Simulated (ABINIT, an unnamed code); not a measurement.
Below: the infrared spectrum of BaS, space group Fm-3m.

Method: DFT LDA, scalar-relativistic, plane waves, norm-conserving pseudopotentials of its library (PseudoDojo's, some remade) (unnamed code). Run with cutoff 585.045 eV, 6×6×6 k-mesh, fixed occupations, 2×2×2 q-mesh, PseudoDojo norm-conserving pseudopotentials potentials. The program's warnings: cutoff below recommended.

Transverse modes. Lines of the infrared spectrum (strongest = 100):

```tsv
position (cm⁻¹)	label	IR intensity ((D/Å)²/amu), degenerate modes summed, relative
149	T1u	100
```

Q: What are the main numbers here, and why do they look so?

The infrared spectrum is led by the line at 149 cm⁻¹ (T1u). 2 atoms give 3 optical modes at Γ; symmetry groups them and decides which can show, and 1 distinct line is stronger than 1 % of the strongest. The crystal has an inversion centre, so only odd (u) modes absorb infrared light.

The run (unnamed code, DFPT phonons, LDA, BaS, 2 atoms, k-mesh 6×6×6, cutoff 585 eV, q-mesh 2×2×2) took 61 s on 2 threads of Arm Neoverse N1, shared host.

[Host names and launcher messages were left out of these logs when they were recorded.]

[Logs are printed without paths, hosts, clocks, repeated set-up lines and the standing remarks that a program may print on its own settings, such as how far it seeks lower states.]

[Hosts, paths, dates, database ids (printed as entryN), source tags and the programs' standing remarks are cut or masked in the printed files.]
